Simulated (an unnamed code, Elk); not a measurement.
# ZnBr2 (model structure) sheet: optical absorption

Aim: how much light one layer of ZnBr2 (model structure) absorbs, and at which energies. The cell was made here by substitution or stacking, whether or not such a phase is known. The cell is first relaxed with the unnamed code.

Method: DFT, PBE, all-electron APW+lo, Dirac cores, scalar-relativistic bands, independent-particle optical response without local fields, in Elk 11.2.3 (patched build).

### Step 1. The starting structure

The cell holds 3 atoms: 2 Br and 1 Zn. Its edges and angles: a = 4.068 Å, b = 4.068 Å, c = 29.665 Å, α = 90.0°, β = 90.0°, γ = 90.0°. All Cl replaced by Br in a single layer of ZnCl2. Vacuum lies along c. The height across the vacuum is the one that the program set for its solve, not the one typed.

### Step 2. Relaxation

Spectra hang on bond lengths, so the cell is first brought to its minimum.

This step: DFT, PBE, plane-wave PAW, default files, scalar-relativistic, relaxation (unnamed code).

File input.yaml:

```yaml
crystal:
  lattice:
    - [4.06773006, 0.0, 0.0]
    - [0.0, 4.06773006, 0.0]
    - [0.0, 0.0, 18.6675]
  atoms:
    - { symbol: Br, position: [0.5, 0.0, 0.57854864] }
    - { symbol: Br, position: [0.0, 0.5, 0.42145136] }
    - { symbol: Zn, position: [0.0, 0.0, 0.5] }
  periodic: [true, true, false]
kpoints:
  mp_grid: { grid: [6, 6, 1] }
scf:
  occupations: { method: fermi_dirac, width: 0.05 }
hamiltonian:
  xc: pbe
output:
  forces: true
  stress: true
relax:
  f_tol: 0.02
  max_steps: 50
  cell: {}
```

Run with:

```console
dft run input.yaml --threads 4 --pin off --max-ram 8192MiB --backend cpu --events-out ev --progress --plain --runs-dir out
```

Numbers of over 12 decimals in the logs are rounded to 6 here.

The log of the run:

```text
Warning: crystal.periodic: the lattice vector that does not repeat stood 0.000° off the slab's normal, 18.668 Å along it as the deck builds it. The run solves the slab on a vector along the normal, 29.665 Å long, with every atom where it was (on the deck's vector they left 15.73 Å outside them, and the widest stretch free of ions among them is 1.47 Å). A fractional position that the run reports is one of the run's ce [...]
crystal.periodic: the lattice vector that does not repeat stood 0.000° off the slab's normal, 18.668 Å along it as the deck builds it. The run solves the slab on a vector along the normal, 29.665 Å long, with every atom where it was (on the deck's vector they left 15.73 Å outside them, and the widest stretch free of ions among them is 1.47 Å). A fractional position that the run reports is one of the run's cell, which [...]
Engine: dft, aarch64-unknown-linux-gnu
Pseudopotentials: kind: paw
Pseudopotential: Br, paw, valence charge 7, recommended cutoff 420 eV (normal), Br.paw
Pseudopotential: Zn, paw, valence charge 12, recommended cutoff 420 eV (normal), Zn.paw
Functional definition: PBE
  parameter kappa = 0.804
  parameter beta = 0.066725
  exchange = pbe_x(kappa = kappa, mu = beta*pi^2/3)
  correlation = pbe_c(beta = beta)
Crystal: 3 atoms, lattice volume = 490.854 Å³
Basis set: ecut = 420 eV, 9635 PW (Γ), exchange–correlation on 60×60×400 points (8 copies of the dense FFT grid, shifted against one another)
Bands: 17, of which v1, the nominal top of the filled ones, is band 13 counted from 1 (12 counted from 0)
Symmetry: 8 space group operations
Space group: P-4m2 (ITA 115), of the structure as read, at distance tolerance 7.9e-5 Å
k-points: 10 of 36
Non-local potential: Br, projectors of the file, l = 0: 2, l = 1: 2, l = 2: 2
Non-local potential: Zn, projectors of the file, l = 0: 2, l = 1: 2, l = 2: 3, l = 3: 1
PAW form: soft (Blöchl's): semilocal exchange-correlation on the pseudo side does not see the compensation charge
PAW one-centre angular grid: Br, 110 points (default); XC on 64 Gauss nodes
PAW one-centre angular grid: Zn, 590 points (default); XC on 64 Gauss nodes
Initial density: superposition of atomic densities (neutral atoms: chi_scale 0, normalization atom), corrected by the library's trained network
Initial wavefunctions: pseudopotential atomic-orbital guess
Functional: x = pbe(κ = 0.804, μ = 0.219515), c = pbe(β = 0.066725)
SCF iter   1: F=—  HF=-8888.042886 eV  |F-HF|=—  |Δ(HF+E_count)|=         —  Δρ=2.59e-4  dr2=6.29e-4  ethr=1.77e-3  ⟨swp⟩=12.5  Hψ=1448  notcnv=0
preconditioner: auto → Resta (q_TF=auto, 1.672 Å⁻¹)  ε∞=1.6  [insulator: Δε(μ)=3.140 eV  Ē_g=11.111 eV  σ=0.050 eV  W_gap=1.00  n_scr=42 (ndim 8)  ℏωp=8.5 eV  f_vac=0.779  D(μ)=0.00/eV (n_scr^D=0)  ε∞_Penn≈1.6  vacuum switching on, ρ_ref=9.0e-3 e/Å³]
SCF iter   2: F=—  HF=-8888.044486 eV  |F-HF|=—  |Δ(HF+E_count)|=   1.60e-3  Δρ=1.93e-4  dr2=4.68e-4  ethr=2.42e-6  ⟨swp⟩=4.2  Hψ=590  notcnv=0
SCF iter   3: F=—  HF=-8888.044513 eV  |F-HF|=—  |Δ(HF+E_count)|=   2.65e-5  Δρ=1.04e-4  dr2=6.53e-5  ethr=1.80e-6  ⟨swp⟩=2.0  Hψ=234  notcnv=0
SCF iter   4: F=—  HF=-8888.044712 eV  |F-HF|=—  |Δ(HF+E_count)|=   1.99e-4  Δρ=4.38e-5  dr2=1.34e-5  ethr=2.51e-7  ⟨swp⟩=2.2  Hψ=336  notcnv=0
SCF iter   5: F=—  HF=-8888.044711 eV  |F-HF|=—  |Δ(HF+E_count)|=   1.37e-6  Δρ=2.47e-5  dr2=5.44e-6  ethr=5.16e-8  ⟨swp⟩=2.9  Hψ=304  notcnv=0
SCF iter   6: F=—  HF=-8888.044710 eV  |F-HF|=—  |Δ(HF+E_count)|=   8.68e-7  Δρ=6.18e-6  dr2=3.30e-7  ethr=2.09e-8  ⟨swp⟩=2.2  Hψ=286  notcnv=0
SCF iter   7: F=-8888.044710 eV  HF=-8888.044710 eV  |F-HF|=6.06e-8  |Δ(HF+E_count)|=   6.59e-8  Δρ=2.34e-6  dr2=7.76e-8  ethr=3.85e-10  ⟨swp⟩=6.0  Hψ=825  notcnv=0
SCF 1 converged in 7 iterations: F = -8888.044710 eV  dr2 = 7.76e-8
  greatest PAW one-centre occupation: 0.986 electrons in one spin orbital (limit 2), on the Zn atom at site 2 (counted from 0), in its partial waves of l = 2
relax step   1: F+E_penalty+E_count = -8888.04470956 eV  Δ(F+E_penalty+E_count) = +0.000e0 eV  max|allowed force component| = 2.797e-1 eV/Å  Δτ_max = 0.0000 Å  P = -1.305 N/m  Ω = 490.854 Å³  fix = [c, alpha, beta]  reactions: c +0.000 N/m  (7 SCF iters, dr2 threshold 1.00e-7 eV, accepted)
Crystal: 3 atoms, lattice volume = 480.826 Å³
Basis set: ecut = 420 eV, 9427 PW (Γ), exchange–correlation on 60×60×400 points (8 copies of the dense FFT grid, shifted against one another)
Initial density: handed on by an earlier stage of this run
Initial wavefunctions: those handed on with the density
iter 1 solved again at ethr=7.69e-6 eV; its pass at ethr=3.10e-3 eV (dr2=2.00e-3 eV) is discarded
SCF iter   1: F=—  HF=-8888.076305 eV  |F-HF|=—  |Δ(HF+E_count)|=         —  Δρ=5.80e-4  dr2=1.94e-3  ethr=7.69e-6  ⟨swp⟩=3.2  Hψ=1441  notcnv=0
preconditioner: auto → Resta (q_TF=auto, 1.678 Å⁻¹)  ε∞=1.6  [insulator: Δε(μ)=3.292 eV  Ē_g=11.247 eV  σ=0.050 eV  W_gap=1.00  n_scr=34 (ndim 8)  ℏωp=8.6 eV  f_vac=0.780  D(μ)=0.00/eV (n_scr^D=0)  ε∞_Penn≈1.6  vacuum switching on, ρ_ref=9.2e-3 e/Å³]
SCF iter   2: F=—  HF=-8888.075867 eV  |F-HF|=—  |Δ(HF+E_count)|=   4.39e-4  Δρ=2.70e-4  dr2=1.93e-4  ethr=7.46e-6  ⟨swp⟩=2.0  Hψ=223  notcnv=0
SCF iter   3: F=—  HF=-8888.075882 eV  |F-HF|=—  |Δ(HF+E_count)|=   1.55e-5  Δρ=8.47e-5  dr2=2.55e-5  ethr=7.41e-7  ⟨swp⟩=2.7  Hψ=318  notcnv=0
SCF iter   4: F=—  HF=-8888.075889 eV  |F-HF|=—  |Δ(HF+E_count)|=   6.45e-6  Δρ=5.21e-5  dr2=8.18e-6  ethr=9.82e-8  ⟨swp⟩=2.0  Hψ=282  notcnv=0
SCF iter   5: F=-8888.075886 eV  HF=-8888.075886 eV  |F-HF|=1.30e-7  |Δ(HF+E_count)|=   2.84e-6  Δρ=9.09e-6  dr2=2.95e-7  ethr=1.15e-9  ⟨swp⟩=5.3  Hψ=1032  notcnv=0
SCF 2 converged in 5 iterations: F = -8888.075886 eV  dr2 = 2.95e-7
relax step   2: F+E_penalty+E_count = -8888.07588591 eV  Δ(F+E_penalty+E_count) = -3.118e-2 eV  max|allowed force component| = 1.258e-2 eV/Å  Δτ_max = 0.0376 Å  P = -0.611 N/m  Ω = 480.826 Å³  energy of the carried Pulay correction = +3.989e-4 eV  fix = [c, alpha, beta]  reactions: c -0.000 N/m  (5 SCF iters, dr2 threshold 3.00e-7 eV, accepted)
Crystal: 3 atoms, lattice volume = 468.063 Å³
Basis set: ecut = 420 eV, 9171 PW (Γ), exchange–correlation on 60×60×400 points (8 copies of the dense FFT grid, shifted against one another)
iter 1 solved again at ethr=1.74e-6 eV; its pass at ethr=3.10e-3 eV (dr2=4.54e-4 eV) is discarded
SCF iter   1: F=—  HF=-8888.088700 eV  |F-HF|=—  |Δ(HF+E_count)|=         —  Δρ=3.32e-4  dr2=5.31e-4  ethr=1.74e-6  ⟨swp⟩=4.3  Hψ=1564  notcnv=0
preconditioner: auto → Resta (q_TF=auto, 1.685 Å⁻¹)  ε∞=1.6  [insulator: Δε(μ)=3.377 eV  Ē_g=11.298 eV  σ=0.050 eV  W_gap=1.00  n_scr=34 (ndim 8)  ℏωp=8.8 eV  f_vac=0.778  D(μ)=0.00/eV (n_scr^D=0)  ε∞_Penn≈1.6  vacuum switching on, ρ_ref=9.3e-3 e/Å³]
SCF iter   2: F=—  HF=-8888.088639 eV  |F-HF|=—  |Δ(HF+E_count)|=   6.04e-5  Δρ=1.67e-4  dr2=1.23e-4  ethr=1.74e-6  ⟨swp⟩=1.6  Hψ=248  notcnv=0
SCF iter   3: F=—  HF=-8888.088669 eV  |F-HF|=—  |Δ(HF+E_count)|=   2.93e-5  Δρ=3.60e-5  dr2=1.01e-5  ethr=4.71e-7  ⟨swp⟩=2.5  Hψ=312  notcnv=0
SCF iter   4: F=—  HF=-8888.088668 eV  |F-HF|=—  |Δ(HF+E_count)|=   9.97e-7  Δρ=1.67e-5  dr2=9.89e-7  ethr=3.89e-8  ⟨swp⟩=2.7  Hψ=353  notcnv=0
SCF iter   5: F=-8888.088667 eV  HF=-8888.088668 eV  |F-HF|=1.56e-7  |Δ(HF+E_count)|=   6.73e-8  Δρ=8.07e-6  dr2=1.72e-7  ethr=1.15e-9  ⟨swp⟩=6.5  Hψ=835  notcnv=0
SCF 3 converged in 5 iterations: F = -8888.088667 eV  dr2 = 1.72e-7
relax step   3: F+E_penalty+E_count = -8888.08866749 eV  Δ(F+E_penalty+E_count) = -1.278e-2 eV  max|allowed force component| = 8.098e-2 eV/Å  Δτ_max = 0.0124 Å  P = -0.208 N/m  Ω = 468.063 Å³  energy of the carried Pulay correction = +9.188e-4 eV  fix = [c, alpha, beta]  reactions: c -0.000 N/m  (5 SCF iters, dr2 threshold 3.00e-7 eV, accepted)
[...]
relax step   4: F+E_penalty+E_count = -8888.09565294 eV  Δ(F+E_penalty+E_count) = -6.985e-3 eV  max|allowed force component| = 2.743e-2 eV/Å  Δτ_max = 0.0364 Å  P = +0.059 N/m  Ω = 453.655 Å³  energy of the carried Pulay correction = +1.523e-3 eV  fix = [c, alpha, beta]  reactions: c +0.000 N/m  (6 SCF iters, dr2 threshold 3.00e-7 eV, accepted)
[...]
relax step   5: F+E_penalty+E_count = -8888.09576475 eV  Δ(F+E_penalty+E_count) = -1.118e-4 eV  max|allowed force component| = 2.877e-4 eV/Å  Δτ_max = 0.0039 Å  P = -0.001 N/m  Ω = 454.004 Å³  energy of the carried Pulay correction = +1.508e-3 eV  fix = [c, alpha, beta]  reactions: c -0.000 N/m  (5 SCF iters, dr2 threshold 4.70e-8 eV, accepted)
Basis set: ecut = 420 eV, 8963 PW (Γ), exchange–correlation on 54×54×400 points (8 copies of the dense FFT grid, shifted against one another)
Initial wavefunctions: pseudopotential atomic-orbital guess (no wavefunctions were taken with the density)
iter 1 solved again at ethr=1.55e-6 eV; its pass at ethr=3.10e-3 eV (dr2=4.04e-4 eV) is discarded
SCF iter   1: F=—  HF=-8888.094170 eV  |F-HF|=—  |Δ(HF+E_count)|=         —  Δρ=4.02e-5  dr2=2.02e-6  ethr=1.55e-6  ⟨swp⟩=4.3  Hψ=2083  notcnv=0
eigensolver tolerance schedule: the retry pair's looser diagonalisation over-reported the residual by 198.51 of it (diagonalisation noise at 0.11 of the residual, at the tolerance the schedule requests for it); recorded, not acted on — ethr = c·dr2/N_el stays at c = 1.0e-1
preconditioner: auto → Resta (q_TF=auto, 1.694 Å⁻¹)  ε∞=1.6  [insulator: Δε(μ)=3.386 eV  Ē_g=11.299 eV  σ=0.050 eV  W_gap=1.00  n_scr=34 (ndim 8)  ℏωp=8.9 eV  f_vac=0.775  D(μ)=0.00/eV (n_scr^D=0)  ε∞_Penn≈1.6  vacuum switching on, ρ_ref=9.3e-3 e/Å³]
SCF iter   2: F=—  HF=-8888.094220 eV  |F-HF|=—  |Δ(HF+E_count)|=   5.05e-5  Δρ=5.06e-5  dr2=5.46e-6  ethr=7.78e-9  ⟨swp⟩=3.5  Hψ=418  notcnv=0
SCF iter   3: F=—  HF=-8888.094221 eV  |F-HF|=—  |Δ(HF+E_count)|=   3.83e-7  Δρ=8.22e-6  dr2=2.37e-7  ethr=7.78e-9  ⟨swp⟩=2.1  Hψ=274  notcnv=0
SCF iter   4: F=—  HF=-8888.094220 eV  |F-HF|=—  |Δ(HF+E_count)|=   2.78e-7  Δρ=1.58e-6  dr2=1.81e-8  ethr=9.10e-10  ⟨swp⟩=2.4  Hψ=294  notcnv=0
SCF iter   5: F=—  HF=-8888.094220 eV  |F-HF|=—  |Δ(HF+E_count)|=   1.60e-9  Δρ=6.43e-7  dr2=6.18e-10  ethr=6.97e-11  ⟨swp⟩=3.3  Hψ=346  notcnv=0
SCF iter   6: F=—  HF=-8888.094220 eV  |F-HF|=—  |Δ(HF+E_count)|=   1.63e-9  Δρ=1.62e-7  dr2=4.52e-11  ethr=2.38e-12  ⟨swp⟩=2.3  Hψ=298  notcnv=0
SCF iter   7: F=-8888.094220 eV  HF=-8888.094220 eV  |F-HF|=3.27e-11  |Δ(HF+E_count)|=  1.31e-10  Δρ=2.90e-8  dr2=1.28e-12  ethr=1.00e-12  ⟨swp⟩=8.0  Hψ=1076  notcnv=0
SCF 6 converged in 7 iterations: F = -8888.094220 eV  dr2 = 1.28e-12
relax step   6: F+E_penalty+E_count = -8888.09422023 eV  Δ(F+E_penalty+E_count) = +1.545e-3 eV  max|allowed force component| = 2.937e-4 eV/Å  Δτ_max = 0.0000 Å  P = -0.001 N/m  Ω = 454.004 Å³  fix = [c, alpha, beta]  reactions: c -0.000 N/m  stress off target by 5.17e-4 N/m on what of the cell is left free  SCF on the basis re-selected at this cell (its energy is not comparable with the rows above)  (7 SCF iters)
basis re-selected at this cell: Δ(F+E_penalty+E_count) = +1.545e-3 eV, ΔP = +0.000 N/m vs the last step (what re-selecting the basis moved, of the pressure what is left beyond the Pulay correction that the steps carried, after the strain that the cell walked since its last selection, with what the two solves' SCF thresholds leave and, on support functions, any second-order correction that the steps lacked; it is no measure of the basis error at this ecutwfc). The dense FFT grid was sized anew with the basis: this SCF ran on 27×27×200 points, the steps before it on 30×30×200, so part of this shift can come from that change (see relax.cell in the input reference). [rest of the remark cut]
SCF converged after 7 iterations
Free energy (F): -8888.094220 eV
Harris-Foulkes:  -8888.094220 eV  (|F-HF|=3.27e-11)
Internal energy: -8888.094220 eV  (E = F + TS)
E sigma→0 (E₀):  -8888.094220 eV
Fermi energy:    -5.236292 eV
--- Per-component energies (eV) ---
  E_band       = -307.994183
  E_kinetic    = 395.711429
  E_local      = -26720.919253  (includes V_loc(G=0)·N_el)
  E_nonlocal   = 757.415481
  E_hartree    = 12970.524774
  E_xc         = -664.008794
  E_vxc        = -256.235254  (∫ρ·V_xc dr)
  E_paw        = -6324.097678  (= ΣΔE_a)
  E_vpaw       = -425.015823  (= ΣTr[D̂ρ^β])
  E_aug_tail   = -0.000347  (compensation charges beyond the density's cutoff)
  E_ewald      = 10697.280170
  E_smearing   = -0.000000  (= −TS)
  E_closure    = 0.000000  (closes the sum)
  Σ components = -8888.094220   (vs F -8888.094220, Δ=0.00e0)
--- Forces (eV/Å), atoms counted from 1 ---
  atom   1  Br     0.00000000     0.00000000     0.00029366
  atom   2  Br     0.00000000     0.00000000    -0.00029366
  atom   3  Zn     0.00000000     0.00000000     0.00000000
  max |Σ_I F_I| component: 1.01e-27 eV/Å
--- 2D stress c σ (N/m, compression-positive) ---
       -0.000517       0.000000      -0.000000
        0.000000      -0.000517       0.000000
       -0.000000       0.000000      -0.000000
  P = ½ c Tr σ = -0.0005 N/m
--- Relaxed structure (5 steps of the walk, 5 accepted, 1 SCFs on fresh bases) ---
  F+E_penalty+E_count = -8888.09422023 eV   max|allowed force component| = 2.937e-4 eV/Å   (the final SCF, on the basis selected at the relaxed cell)
  cell:  # Å, volume = 454.0044 Å³
    - [3.912066, 0, 0]
    - [0, 3.912066, 0.0]
    - [0, 0.0, 29.665227]
  atoms:
    - { symbol: Br, position: [0.500000, 0, 0.364574] }
    - { symbol: Br, position: [0, 0.500000, 0.264698] }
    - { symbol: Zn, position: [0, 0, 0.314636] }
```

Elapsed: 8.8 s, on 4 threads of Arm Neoverse V2, shared host; peak memory 0.64 GiB.

With the open boundary the program solves in a cell lengthened to 29.7 Å along the normal; volumes below are of that cell.

Step by step:

```
step  energy less that of the first step (eV)  largest force component (eV/Å)  volume (Å³)
   1                                   0.0000                          0.2797       490.85
   2                                  -0.0312                          0.0126       480.83
   3                                  -0.0440                          0.0810       468.06
   4                                  -0.0509                          0.0274       453.66
   5                                  -0.0511                          0.0003       454.00
  6*                                  -0.0495                          0.0003       454.00
```

Relaxation steps marked * repeat the geometry before them on a plane-wave basis chosen anew for their cell, so energy and pressure can jump there.

Forces are held to the 8 operations that the run works with; a distortion that breaks them can't arise in this run.

```
cell as run  before  after  change
      a (Å)   4.068  3.912  -3.8 %
      b (Å)   4.068  3.912  -3.8 %
```

The atoms that moved most (Å, along periodic axes as changes of fractional coordinates times the final cell, across vacuum about the mean position):

```
atom     dx     dy      dz  length
 Br1  0.000  0.000   0.015   0.015
 Br2  0.000  0.000  -0.015   0.015
```

The relaxed structure:

```xyz
3
Lattice="3.9121 0.0000 0.0000 0.0000 3.9121 0.0000 0.0000 0.0000 29.6652" Properties=species:S:1:pos:R:3
Br    1.9560    0.0000   10.8152
Br    0.0000    1.9560    7.8523
Zn    0.0000    0.0000    9.3338
```

The relaxation ends with a largest force component of 2.9e-4 eV/Å.

[end of part 1 of 2]

[Machine, clock and banner lines and Python warnings are left out of the logs.]

[Logs are printed without paths, hosts, clocks, repeated set-up lines and the standing remarks that a program may print on its own settings, such as how far it seeks lower states.]

[Hosts, paths, dates, database ids (printed as entryN), source tags and the programs' standing remarks are cut or masked in the printed files.]
